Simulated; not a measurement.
# LaNbO4 (C2/c): the LDA gap against the k mesh of the density

How far can the k mesh of the density be lowered for the gap of LaNbO4 (C2/c)?

Main program and level: unnamed code; DFT, LDA, plane waves, PAW.

This is a report of a sequence of runs, with most program output left out.

### Step 1. Starting point

It takes space group C2/c (No. 15, monoclinic). The conventional cell has a = 7.342 Å, b = 11.519 Å, c = 5.201 Å, α = 90.00°, β = 130.91°, γ = 90.00°. La has 8 O at 2.45 to 2.55 Å nearest. Nearest to Nb lie 4 O at 1.85 to 1.91 Å. Nearest to O lie 1 Nb at 1.85 Å and 2 La at 2.45 to 2.52 Å. Nearest to O lie 2 Nb at 1.91 to 2.50 Å and 2 La at 2.49 to 2.55 Å. Farther neighbours and most contacts between anions are not listed.

Geometry: measured cell, ions relaxed with LDA. The runs that relaxed it are not among those shown. Spin-orbit coupling is left out unless a step names it. The default PAW set here is soft_2. Its files were made with PBE.

### Step 2. k mesh of the density: 2×2×2

input.yaml reads:

```yaml
crystal:
  lattice:
    - [3.6708003299, -5.7595, 0.0]
    - [3.6708003299, 5.7595, 0.0]
    - [-3.4059400324, 0.0, 3.931042379]
  atoms:
    - { symbol: La, position: [0.6299844719, 0.3700155281, 0.25] }
    - { symbol: La, position: [0.3700155281, 0.6299844719, 0.75] }
    - { symbol: Nb, position: [0.1021045416, 0.8978954584, 0.25] }
    - { symbol: Nb, position: [0.8978954584, 0.1021045416, 0.75] }
    - { symbol: O, position: [0.0552478889, 0.6492337013, 0.3415243402] }
    - { symbol: O, position: [0.3507662987, 0.9447521111, 0.1584756598] }
    - { symbol: O, position: [0.9447521111, 0.3507662987, 0.6584756598] }
    - { symbol: O, position: [0.6492337013, 0.0552478889, 0.8415243402] }
    - { symbol: O, position: [0.7953590848, 0.7316029856, 0.8130016407] }
    - { symbol: O, position: [0.2683970144, 0.2046409152, 0.6869983593] }
    - { symbol: O, position: [0.2046409152, 0.2683970144, 0.1869983593] }
    - { symbol: O, position: [0.7316029856, 0.7953590848, 0.3130016407] }
kpoints:
  mp_grid: { grid: [2, 2, 2] }
  band_path:
    path:
      - [0.0, 0.0, 0.0]
      - [0.0, 0.0, 0.5]
      - [-0.33158348, 0.33158348, 0.5]
      - [-0.66841652, -0.33158348, 0.5]
      - [-0.5, -0.5, 0.5]
      - [-0.5, 0.5, 0.0]
      - [-0.5, 0.0, 0.5]
      - [-0.5, 0.0, 0.0]
    npoints: 1
hamiltonian:
  xc: lda
scf:
  occupations: { method: fixed }
  n_extra_bands: 8
output:
  eigenvalues: true
```

Started as:

```
$ dft run input.yaml --threads 24 --pin off --max-ram 82944MiB --backend cuda --events-out ev --progress --plain --runs-dir out --devices 1 --max-vram 78GiB
```

Run time: 1.8 s. Hardware: 1 × NVIDIA GB200 (shared by 2 runs) with 24 threads of Arm Neoverse V2, shared host; peak memory 1 GiB; 3.1 s of CPU time.

Numbers from this step:

- gap: 3.657 eV
- valence top at: Γ
- conduction bottom at: Y
- least direct gap: 3.817 eV

The gap is indirect, with the least direct gap 0.16 eV higher.

### Step 3. k mesh of the density: 2×2×4

input.yaml, as its differences from that of step 2:

```diff
@@ -19,3 +19,3 @@
 kpoints:
-  mp_grid: { grid: [2, 2, 2] }
+  mp_grid: { grid: [2, 2, 4] }
   band_path:
```

Wall time 1.4 s (1 × NVIDIA GB200 (shared by 2 runs) with 24 threads); peak memory 1 GiB.

Numbers from this step:

| Property | Result |
| --- | --- |
| gap | 3.659 eV |
| valence top at | Γ |
| conduction bottom at | Y |
| least direct gap | 3.819 eV |

The gap is 3.659 eV, +0.002 eV from the run before at this level.

### Step 4. k mesh of the density: 6×6×6 (the default)

input.yaml, the sections that differ from step 3:

```yaml
kpoints:
  mp_grid: { grid: [6, 6, 6] }
  band_path:
    path:
      - [[0.0, 0.0, 0.0], [0.0, 0.0, 0.5], [-0.33158348, 0.33158348, 0.5]]
      - [[-0.66841652, -0.33158348, 0.5], [-0.5, -0.5, 0.5], [0.0, 0.0, 0.0], [-0.5, 0.5, 0.0]]
      - [[-0.5, 0.0, 0.5], [0.0, 0.0, 0.0], [-0.5, 0.0, 0.0]]
    npoints: 10
scf:
  occupations: { method: fermi_dirac, width: 0.02 }
  n_extra_bands: 8
# crystal, hamiltonian, output: as in step 3
```

The job ended after 3.6 s (1 × NVIDIA GB200 (shared by 2 runs) with 24 threads; peak memory 1 GiB).

This step gave:

```
gap                  : 3.660 eV
valence top at       : Γ
conduction bottom at : Y
least direct gap     : 3.820 eV
```

The gap is 3.660 eV, +0.001 eV from the run before at this level.

### Step 5. k mesh of the density: 8×8×8

input.yaml, the sections that differ from step 4:

```yaml
kpoints:
  mp_grid: { grid: [8, 8, 8] }
  band_path:
    path:
      - [0.0, 0.0, 0.0]
      - [0.0, 0.0, 0.5]
      - [-0.33158348, 0.33158348, 0.5]
      - [-0.66841652, -0.33158348, 0.5]
      - [-0.5, -0.5, 0.5]
      - [-0.5, 0.5, 0.0]
      - [-0.5, 0.0, 0.5]
      - [-0.5, 0.0, 0.0]
    npoints: 1
scf:
  occupations: { method: fixed }
  n_extra_bands: 8
# crystal, hamiltonian, output: as in step 4
```

The job ended after 3.1 s (1 × NVIDIA GB200 (shared by 2 runs) with 24 threads; peak memory 1 GiB; 10 s of CPU time).

This step gave:

```yaml
gap: 3.660 eV
valence_top_at: Γ
conduction_bottom_at: Y
least_direct_gap: 3.820 eV
```

The gap is 3.660 eV, as in the run before at this level.

### Step 6. The series

Differences are against the last row; a negative gap means that bands overlap, and a run with a band path holds that path's time. Times are wall times on 1 × NVIDIA GB200 (shared by 2 runs) with 24 threads of Arm Neoverse V2, shared host, good to a factor of about two.

| k mesh of the density | gap (eV) | direct gap (eV) | gap error (eV) | energy error (meV/atom) | irreducible k | time |
| --- | --- | --- | --- | --- | --- | --- |
| 2×2×2 | 3.657 | 3.817 | −0.002 | +0.9 | 6 | 1.8 s |
| 2×2×4 | 3.659 | 3.819 | −0.001 | +0.2 | 9 | 1.4 s |
| 6×6×6 | 3.660 | 3.820 | +0.000 | +0.0 | 68 | 3.6 s |
| 8×8×8 | 3.660 | 3.820 | +0.000 | +0.0 | 150 | 3.1 s |

### Step 7. What came out

```yaml
2x2x2: 3.657 eV
2x2x4: 3.659 eV
6x6x6: 3.660 eV
8x8x8: 3.660 eV
```

What this shows: The gap holds to 0.02 eV from 2×2×2 on, the cheapest setting tried. At 2×2×2 the gap is off by −0.002 eV and the energy by +1 meV/atom. The gap is read over the mesh and added points near the edges, so meshes differ mainly through the density and, for a hybrid, the exchange operator.

[Paths, hosts, dates, memory and timing lines, banners, echoed tables and standing remarks are left out of the program output.]

[Logs are printed without paths, hosts, clocks, repeated set-up lines and the standing remarks that a program may print on its own settings, such as how far it seeks lower states.]

[Runs of the session that timed out or met a known fault of the program may be left out.]

[Cells called generated may have been cut or substituted from an entry of the Crystallography Open Database or the Materials Project.]

[Hosts, paths, dates, database ids (printed as entryN), source tags and the programs' standing remarks are cut or masked in the printed files.]
